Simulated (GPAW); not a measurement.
# HfTa: what the settings do to the optical spectrum

Settings are changed, step by step, from a base run on HfTa.

Program: GPAW 26.7.0. Level of theory: DFT, PBE, plane-wave PAW (GPAW data sets), scalar-relativistic, RPA, optical limit. Results are calculated unless marked as measured.

## (1) Starting point

It takes space group Cmmm (No. 65, orthorhombic). The conventional cell has a = 3.425 Å, b = 4.799 Å, c = 4.848 Å, α = 90.00°, β = 90.00°, γ = 90.00°. Ta has 4 Ta at 2.95 Å and 4 Hf at 2.97 Å nearest. Nearest to Hf lie 4 Hf at 2.95 Å and 4 Ta at 2.97 Å. Farther neighbours are not listed.

## (2) Ground state

First the ground state: is it a metal or has it a gap?

This step: DFT, PBE, plane-wave PAW (GPAW data sets), scalar-relativistic, ground state (GPAW 26.7.0).

The input, gs.py:

```python
from ase import Atoms
from ase.dft.bandgap import bandgap
from gpaw import GPAW, PW, FermiDirac

atoms = Atoms(['Ta', 'Hf'],
              cell=[[1.71274700, -2.39960100, 0.00000000],
                    [1.71274700, 2.39960100, 0.00000000],
                    [0.00000000, 0.00000000, 4.84755500]],
              scaled_positions=[[0.50000000, 0.50000000, 0.50000000],
                                [0.00000000, 0.00000000, 0.00000000]],
              pbc=[True, True, True])
atoms.calc = GPAW(mode=PW(450), xc='PBE', kpts={'size': (8, 8, 5), 'gamma': True},
                  occupations=FermiDirac(0.05), maxiter=150, txt='gs.txt')
print('energy (eV)', atoms.get_potential_energy())
print('Fermi level (eV)', atoms.calc.get_fermi_level())
print('valence electrons', atoms.calc.get_number_of_electrons())
print('gap (eV)', bandgap(atoms.calc, output=None)[0])
print('direct gap (eV)', bandgap(atoms.calc, direct=True, output=None)[0])
atoms.calc.write('gs.gpw')
```

Command:

```sh
OMP_NUM_THREADS=1 python gs.py
```

Numbers of over 12 decimals in the logs are rounded to 6 here.

Output:

```text
__  _  _
 | _ |_)|_||  |
 |__||  | ||/\| - 26.7.0

Versions:
  Python: 3.12.14
  ASE:    3.29.0
  Numpy:  2.5.5
  Scipy:  1.18.1
  Libxc:  7.0.0

Input parameters:
  mode=PW(ecut=450.000000),
  kpts=MonkhorstPack(size=(8, 8, 5), gamma=True),
  maxiter=150,
  occupations=Occupations(name='fermi-dirac', width=0.05, fixmagmom=False),
  xc=XC(name='PBE')

Diagonalizing LCAO Hamiltonian
Converting LCAO to pw mode

[...]
|          0 |       -56.389 |     2.000 |
|        ... |               |           |
|          3 |       -22.842 |     2.000 |
|          4 |       -22.666 |     2.000 |
[...]
|         17 |        15.492 |     0.000 |
|         18 |        16.285 |     0.000 |

No gap
No difference between direct/indirect transitions

--- standard output ---
energy (eV) -17.049474
Fermi level (eV) 10.753851
valence electrons 25.0
gap (eV) 0.0
direct gap (eV) 0.0
[key lines of the parts left out:]
Converged in 9 steps
Free energy:     -17.064376
dipole moment: (-12.426454, 0.000000, -17.585178)  # |e|*Ang
```

The job ended after 14 s (1 thread of Arm Neoverse V2, shared host; peak memory 0.16 GiB).

Numbers from this step:

```
energy       : -17.05 eV
Fermi energy : 10.75 eV
electrons    : 25
```

There are states at the Fermi level within the smearing, so the occupations stay smeared and the carriers get a Drude term.

## (3) Bands for the response

At the fixed density, many empty bands are solved on the mesh of the response, since the spectrum sums over them.

This step: DFT, PBE, plane-wave PAW (GPAW data sets), scalar-relativistic, bands at fixed density (GPAW 26.7.0).

The input, nscf.py:

```python
from ase.dft.bandgap import bandgap
from gpaw import GPAW, FermiDirac

calc = GPAW('gs.gpw').fixed_density(kpts={'size': (16, 16, 10), 'gamma': True}, nbands=41, convergence={'bands': 35},
                                    occupations=FermiDirac(0.05), txt='nscf.txt')
print('gap (eV)', bandgap(calc, output=None)[0])
print('direct gap (eV)', bandgap(calc, direct=True, output=None)[0])
print('top band over the Fermi level (eV)', min(calc.get_eigenvalues(kpt=k)[34] for k in range(len(calc.get_ibz_k_points()))) - calc.get_fermi_level())
calc.write('full.gpw', mode='all')
```

Command:

```sh
OMP_NUM_THREADS=1 python nscf.py
```

Output:

```text
Diagonalizing LCAO Hamiltonian
Converting LCAO to pw mode
convergence criteria:
- Maximum integral of absolute [eigenst]ate change: 4e-08 eV^2 / valence electron
maximum number of iterations: 150

SCF iterations
|iter     |      energy | eigst |  dens |
|iter:   1||             | +3.10 |       |
|iter:   2||             | +1.56 |       |
|iter:   3||             | +0.58 |       |
[...]
|iter:  11||             | -5.98 |       |
|iter:  12||             | -6.74 |       |
|iter:  13||             | -7.43c|       |
SCF steps: 13
  __  _  _
 | _ |_)|_||  |
 |__||  | ||/\| - 26.7.0

Versions:
  Python: 3.12.14
  ASE:    3.29.0
  Numpy:  2.5.5
  Scipy:  1.18.1
  Libxc:  7.0.0

Input parameters:
  mode=PW(ecut=450.000000),
  convergence={'bands': 35},
  gpts=array([15, 15, 24]),
  kpts=MonkhorstPack(size=(16, 16, 10), gamma=True),
  maxiter=150,
  nbands=41,
  occupations=Occupations(name='fermi-dirac', width=0.05, fixmagmom=False),
  parallel={},
  xc=XC(name='PBE')

--- standard output ---
gap (eV) 0.0
direct gap (eV) 0.0
top band over the Fermi level (eV) 27.093020
```

Run time: 4.3 min. Hardware: 1 thread; peak memory 0.48 GiB.

## (4) Dielectric function, RPA

Transitions between filled and empty bands, summed over the zone, give the optical response, so mesh, band count and broadening shape it.

The induced potential is part of this response.

This step: DFT, PBE, plane-wave PAW (GPAW data sets), scalar-relativistic, RPA, optical limit (GPAW 26.7.0).

The input, df.py:

```python
from gpaw.response.df import DielectricFunction

df = DielectricFunction('full.gpw', frequencies={'type': 'nonlinear', 'domega0': 0.03, 'omega2': 8},
                        ecut=30,
                        eta=0.1,
                        nbands=35,
                        rate=0.05,
                        txt='df.txt')
for direction in ['x', 'y', 'z']:
    df.get_dielectric_function(xc='RPA', direction=direction, filename=f'df_{direction}.csv')
```

Command:

```sh
OMP_NUM_THREADS=1 python df.py
```

Output:

```text
Using integrator: PointIntegrator
NonLinearFrequencyDescriptor(from 0.000 to 100.485 eV, 541 points)
Nonperiodic BCs:  [False False False]
Using integrator: PointIntegrator
NonLinearFrequencyDescriptor(from 0.000 to 100.485 eV, 541 points)
Nonperiodic BCs:  [False False False]
Using integrator: PointIntegrator

Calculating chi0 body with:
    Ground state adapter containing:
    Number of spins: 1
    Number of kpoints: 2560
    Number of irreducible kpoints: 438
    Number of completely occupied states: 10
    Number of partially occupied states: 14

[...]
Integral kind: spectral function wings

Calculating drude chi0 with:
    Number of frequency points:541
    Plasma frequency decay rate: 0.05 eV

    Ground state adapter containing:
    Number of spins: 1
    Number of kpoints: 2560
    Number of irreducible kpoints: 438
    Number of completely occupied states: 10
    Number of partially occupied states: 14

Symmetries of q_c:
    Direct symmetries (Uq -> q): 8
    Indirect symmetries (TUq -> q): 0
In total 8 allowed symmetries.

438 groups of equivalent kpoints. 82.890625% reduction.

Integral kind: intraband
Plasma frequency:
[[6.73-0.j 0.  +0.j 0.  +0.j]
 [0.  +0.j 6.88+0.j 0.  +0.j]
 [0.  +0.j 0.  +0.j 6.09-0.j]]
```

The job ended after 37 s (1 thread; peak memory 0.28 GiB).

Numbers from this step:

| Property | Result |
| --- | --- |
| centre of weight of the strongest loss peak in the window | 19.17 eV |

Sum at mesh points, not converged in k. Im ε against photon energy; read off at these points:

```csv
photon energy (eV),E ∥ x,E ∥ y,E ∥ z
0.50,84.0,87.4,89.0
1.00,20.1,25.1,28.6
1.50,8.54,9.72,9.14
2.00,6.02,6.95,6.44
2.50,7.97,7.89,6.93
3.00,10.0,10.6,10.2
3.50,11.1,12.3,11.0
3.68,12.3,13.1,11.0
4.00,11.4,11.3,9.71
4.50,12.4,11.0,9.78
4.79,14.5,10.9,10.7
5.00,13.3,10.8,13.0
5.12,12.6,11.5,14.4
5.50,10.6,11.6,11.5
6.00,8.03,8.95,8.89
6.50,5.20,5.19,4.86
7.00,4.40,3.58,3.76
7.50,3.51,3.72,3.82
8.00,4.02,3.80,3.95
8.50,4.18,4.61,4.37
9.00,3.59,3.57,4.04
9.50,3.40,3.65,3.87
10.00,3.03,2.82,2.90
10.50,2.38,2.20,2.72
11.00,2.12,2.34,2.42
11.50,1.93,1.87,1.71
12.00,1.82,1.81,1.81
12.50,1.60,1.61,1.76
13.00,1.62,1.70,1.61
13.50,1.76,1.70,1.85
14.00,1.75,1.79,1.60
14.50,1.19,1.24,1.23
15.00,0.861,0.840,0.875
15.50,0.727,0.737,0.719
16.00,0.633,0.571,0.579
16.50,0.446,0.428,0.447
17.00,0.330,0.311,0.328
17.50,0.261,0.251,0.286
18.00,0.250,0.255,0.256
18.50,0.264,0.235,0.260
19.00,0.242,0.255,0.266
19.50,0.203,0.205,0.215
20.00,0.170,0.167,0.181
20.50,0.161,0.153,0.162
21.00,0.129,0.128,0.140
21.50,0.105,0.111,0.124
22.00,0.112,0.108,0.132
22.50,0.105,0.0956,0.122
23.00,0.0943,0.0943,0.116
23.50,0.0802,0.0804,0.0964
24.00,0.0769,0.0706,0.0935
24.50,0.0545,0.0594,0.0769
25.00,0.0523,0.0490,0.0703
25.50,0.0512,0.0459,0.0727
26.00,0.0479,0.0443,0.0679
26.50,0.0499,0.0467,0.0683
```

The Im ε (E ∥ x) has a distinct peak at 4.79 eV. 

## (5) Local-field cutoff, 20 eV

The size of the dielectric matrix is changed.

The input, df.py:

```python
from gpaw.response.df import DielectricFunction

df = DielectricFunction('full.gpw', frequencies={'type': 'nonlinear', 'domega0': 0.03, 'omega2': 8},
                        ecut=20,
                        eta=0.1,
                        nbands=35,
                        rate=0.05,
                        txt='df.txt')
for direction in ['z']:
    df.get_dielectric_function(xc='RPA', direction=direction, filename=f'df_{direction}.csv')
```

Command:

```sh
OMP_NUM_THREADS=1 python df.py
```

Output:

```text
Using integrator: PointIntegrator
NonLinearFrequencyDescriptor(from 0.000 to 100.485 eV, 541 points)
Nonperiodic BCs:  [False False False]
Using integrator: PointIntegrator
NonLinearFrequencyDescriptor(from 0.000 to 100.485 eV, 541 points)
Nonperiodic BCs:  [False False False]
Using integrator: PointIntegrator

Calculating chi0 body with:
    Ground state adapter containing:
    Number of spins: 1
    Number of kpoints: 2560
    Number of irreducible kpoints: 438
    Number of completely occupied states: 10
    Number of partially occupied states: 14

[...]
Integral kind: spectral function wings

Calculating drude chi0 with:
    Number of frequency points:541
    Plasma frequency decay rate: 0.05 eV

    Ground state adapter containing:
    Number of spins: 1
    Number of kpoints: 2560
    Number of irreducible kpoints: 438
    Number of completely occupied states: 10
    Number of partially occupied states: 14

Symmetries of q_c:
    Direct symmetries (Uq -> q): 8
    Indirect symmetries (TUq -> q): 0
In total 8 allowed symmetries.

438 groups of equivalent kpoints. 82.890625% reduction.

Integral kind: intraband
Plasma frequency:
[[6.73-0.j 0.  +0.j 0.  +0.j]
 [0.  +0.j 6.88+0.j 0.  +0.j]
 [0.  +0.j 0.  +0.j 6.09-0.j]]
```

Elapsed: 37 s, on 1 thread; peak memory 0.28 GiB.

This step gave:

```
centre of weight of the main loss peak, E along z : 18.25 eV
```

The local-field cutoff is low, so local fields may not be converged.

The runs together. Table of Im ε by photon energy; read off at these points:

```csv
photon energy (eV),base run,"local-field cutoff, 20 eV"
0.50,89.0,89.0
1.00,28.6,28.6
1.50,9.14,9.14
2.00,6.44,6.42
2.50,6.93,6.92
3.00,10.2,10.2
3.50,11.0,11.1
3.59,11.3,11.3
4.00,9.71,9.72
4.50,9.78,9.79
5.00,13.0,13.0
5.12,14.4,14.3
5.50,11.5,11.4
6.00,8.89,8.81
6.50,4.86,4.81
7.00,3.76,3.72
7.50,3.82,3.77
8.00,3.95,3.87
8.50,4.37,4.26
9.00,4.04,3.95
9.50,3.87,3.74
10.00,2.90,2.82
10.50,2.72,2.62
11.00,2.42,2.33
11.50,1.71,1.66
12.00,1.81,1.76
12.50,1.76,1.74
13.00,1.61,1.63
13.50,1.85,1.95
14.00,1.60,1.67
14.50,1.23,1.27
15.00,0.875,0.897
15.50,0.719,0.724
16.00,0.579,0.574
16.50,0.447,0.440
17.00,0.328,0.314
17.50,0.286,0.273
18.00,0.256,0.238
18.50,0.260,0.237
19.00,0.266,0.252
19.50,0.215,0.215
20.00,0.181,0.198
20.50,0.162,0.179
21.00,0.140,0.160
21.50,0.124,0.150
22.00,0.132,0.167
22.50,0.122,0.167
23.00,0.116,0.171
23.50,0.0964,0.150
24.00,0.0935,0.153
24.50,0.0769,0.130
25.00,0.0703,0.122
25.50,0.0727,0.128
26.00,0.0679,0.128
26.50,0.0683,0.131
```

## (6) Carrier damping, 0.4 eV

The carriers' scattering rate is a typed number in the Drude term.

The input, df.py:

```python
from gpaw.response.df import DielectricFunction

df = DielectricFunction('full.gpw', frequencies={'type': 'nonlinear', 'domega0': 0.03, 'omega2': 8},
                        ecut=30,
                        eta=0.1,
                        nbands=35,
                        rate=0.4,
                        txt='df.txt')
for direction in ['x']:
    df.get_dielectric_function(xc='RPA', direction=direction, filename=f'df_{direction}.csv')
```

Command:

```sh
OMP_NUM_THREADS=1 python df.py
```

Output:

```text
Using integrator: PointIntegrator
NonLinearFrequencyDescriptor(from 0.000 to 100.485 eV, 541 points)
Nonperiodic BCs:  [False False False]
Using integrator: PointIntegrator
NonLinearFrequencyDescriptor(from 0.000 to 100.485 eV, 541 points)
Nonperiodic BCs:  [False False False]
Using integrator: PointIntegrator

Calculating chi0 body with:
    Ground state adapter containing:
    Number of spins: 1
    Number of kpoints: 2560
    Number of irreducible kpoints: 438
    Number of completely occupied states: 10
    Number of partially occupied states: 14

[...]
Integral kind: spectral function wings

Calculating drude chi0 with:
    Number of frequency points:541
    Plasma frequency decay rate: 0.4 eV

    Ground state adapter containing:
    Number of spins: 1
    Number of kpoints: 2560
    Number of irreducible kpoints: 438
    Number of completely occupied states: 10
    Number of partially occupied states: 14

Symmetries of q_c:
    Direct symmetries (Uq -> q): 8
    Indirect symmetries (TUq -> q): 0
In total 8 allowed symmetries.

438 groups of equivalent kpoints. 82.890625% reduction.

Integral kind: intraband
Plasma frequency:
[[6.73-0.j 0.  +0.j 0.  +0.j]
 [0.  +0.j 6.88+0.j 0.  +0.j]
 [0.  +0.j 0.  +0.j 6.09-0.j]]
```

The job ended after 37 s (1 thread; peak memory 0.29 GiB).

This step gave:

```
centre of weight of the strongest loss peak in the window : 19.18 eV
```

The runs together. Im ε against photon energy; read off at these points:

```csv
photon energy (eV),base run,"carrier damping, 0.4 eV"
1.0,20.1,-
2.0,6.02,9.65
3.0,10.0,11.2
4.0,11.4,11.9
4.8,14.5,14.8
5.0,13.3,13.6
6.0,8.03,8.17
7.0,4.40,4.49
8.0,4.02,4.09
9.0,3.59,3.63
10.0,3.03,3.06
11.0,2.12,2.14
12.0,1.82,1.84
13.0,1.62,1.64
14.0,1.75,1.76
15.0,0.861,0.870
16.0,0.633,0.641
17.0,0.330,0.336
18.0,0.250,0.255
19.0,0.242,0.247
20.0,0.170,0.174
21.0,0.129,0.132
22.0,0.112,0.115
23.0,0.0943,0.0969
24.0,0.0769,0.0792
25.0,0.0523,0.0544
26.0,0.0479,0.0497
```

The centre of weight of the strongest loss peak stays at 19.2 eV, at about the same cost with the bands' step included (this step alone took 37 s, against 37 s). The two runs hold different numbers of directions, so their times don't compare closely.

## (7) Fewer bands

Against step 4, at the same geometry, the band count changes.

How many empty bands does the window need?

Edit df.py of step 6 so:

```diff
@@ -5,4 +5,4 @@
                         eta=0.1,
-                        nbands=35,
-                        rate=0.4,
+                        nbands=20,
+                        rate=0.05,
                         txt='df.txt')
```

Command:

```sh
OMP_NUM_THREADS=1 python df.py
```

Output:

```text
Using integrator: PointIntegrator
NonLinearFrequencyDescriptor(from 0.000 to 77.231 eV, 516 points)
Nonperiodic BCs:  [False False False]
Using integrator: PointIntegrator
NonLinearFrequencyDescriptor(from 0.000 to 77.231 eV, 516 points)
Nonperiodic BCs:  [False False False]
Using integrator: PointIntegrator

Calculating chi0 body with:
    Ground state adapter containing:
    Number of spins: 1
    Number of kpoints: 2560
    Number of irreducible kpoints: 438
    Number of completely occupied states: 10
    Number of partially occupied states: 14

[...]
Integral kind: spectral function wings

Calculating drude chi0 with:
    Number of frequency points:516
    Plasma frequency decay rate: 0.05 eV

    Ground state adapter containing:
    Number of spins: 1
    Number of kpoints: 2560
    Number of irreducible kpoints: 438
    Number of completely occupied states: 10
    Number of partially occupied states: 14

Symmetries of q_c:
    Direct symmetries (Uq -> q): 8
    Indirect symmetries (TUq -> q): 0
In total 8 allowed symmetries.

438 groups of equivalent kpoints. 82.890625% reduction.

Integral kind: intraband
Plasma frequency:
[[6.73-0.j 0.  +0.j 0.  +0.j]
 [0.  +0.j 6.88+0.j 0.  +0.j]
 [0.  +0.j 0.  +0.j 6.09-0.j]]
```

Elapsed: 22 s, on 1 thread; peak memory 0.28 GiB.

(Part 1 of 2 ends here.)

[Machine, clock and banner lines and Python warnings are left out of the logs.]

[Logs are printed without paths, hosts, clocks, repeated set-up lines and the standing remarks that a program may print on its own settings, such as how far it seeks lower states.]

[Hosts, paths, dates, database ids (printed as entryN), source tags and the programs' standing remarks are cut or masked in the printed files.]
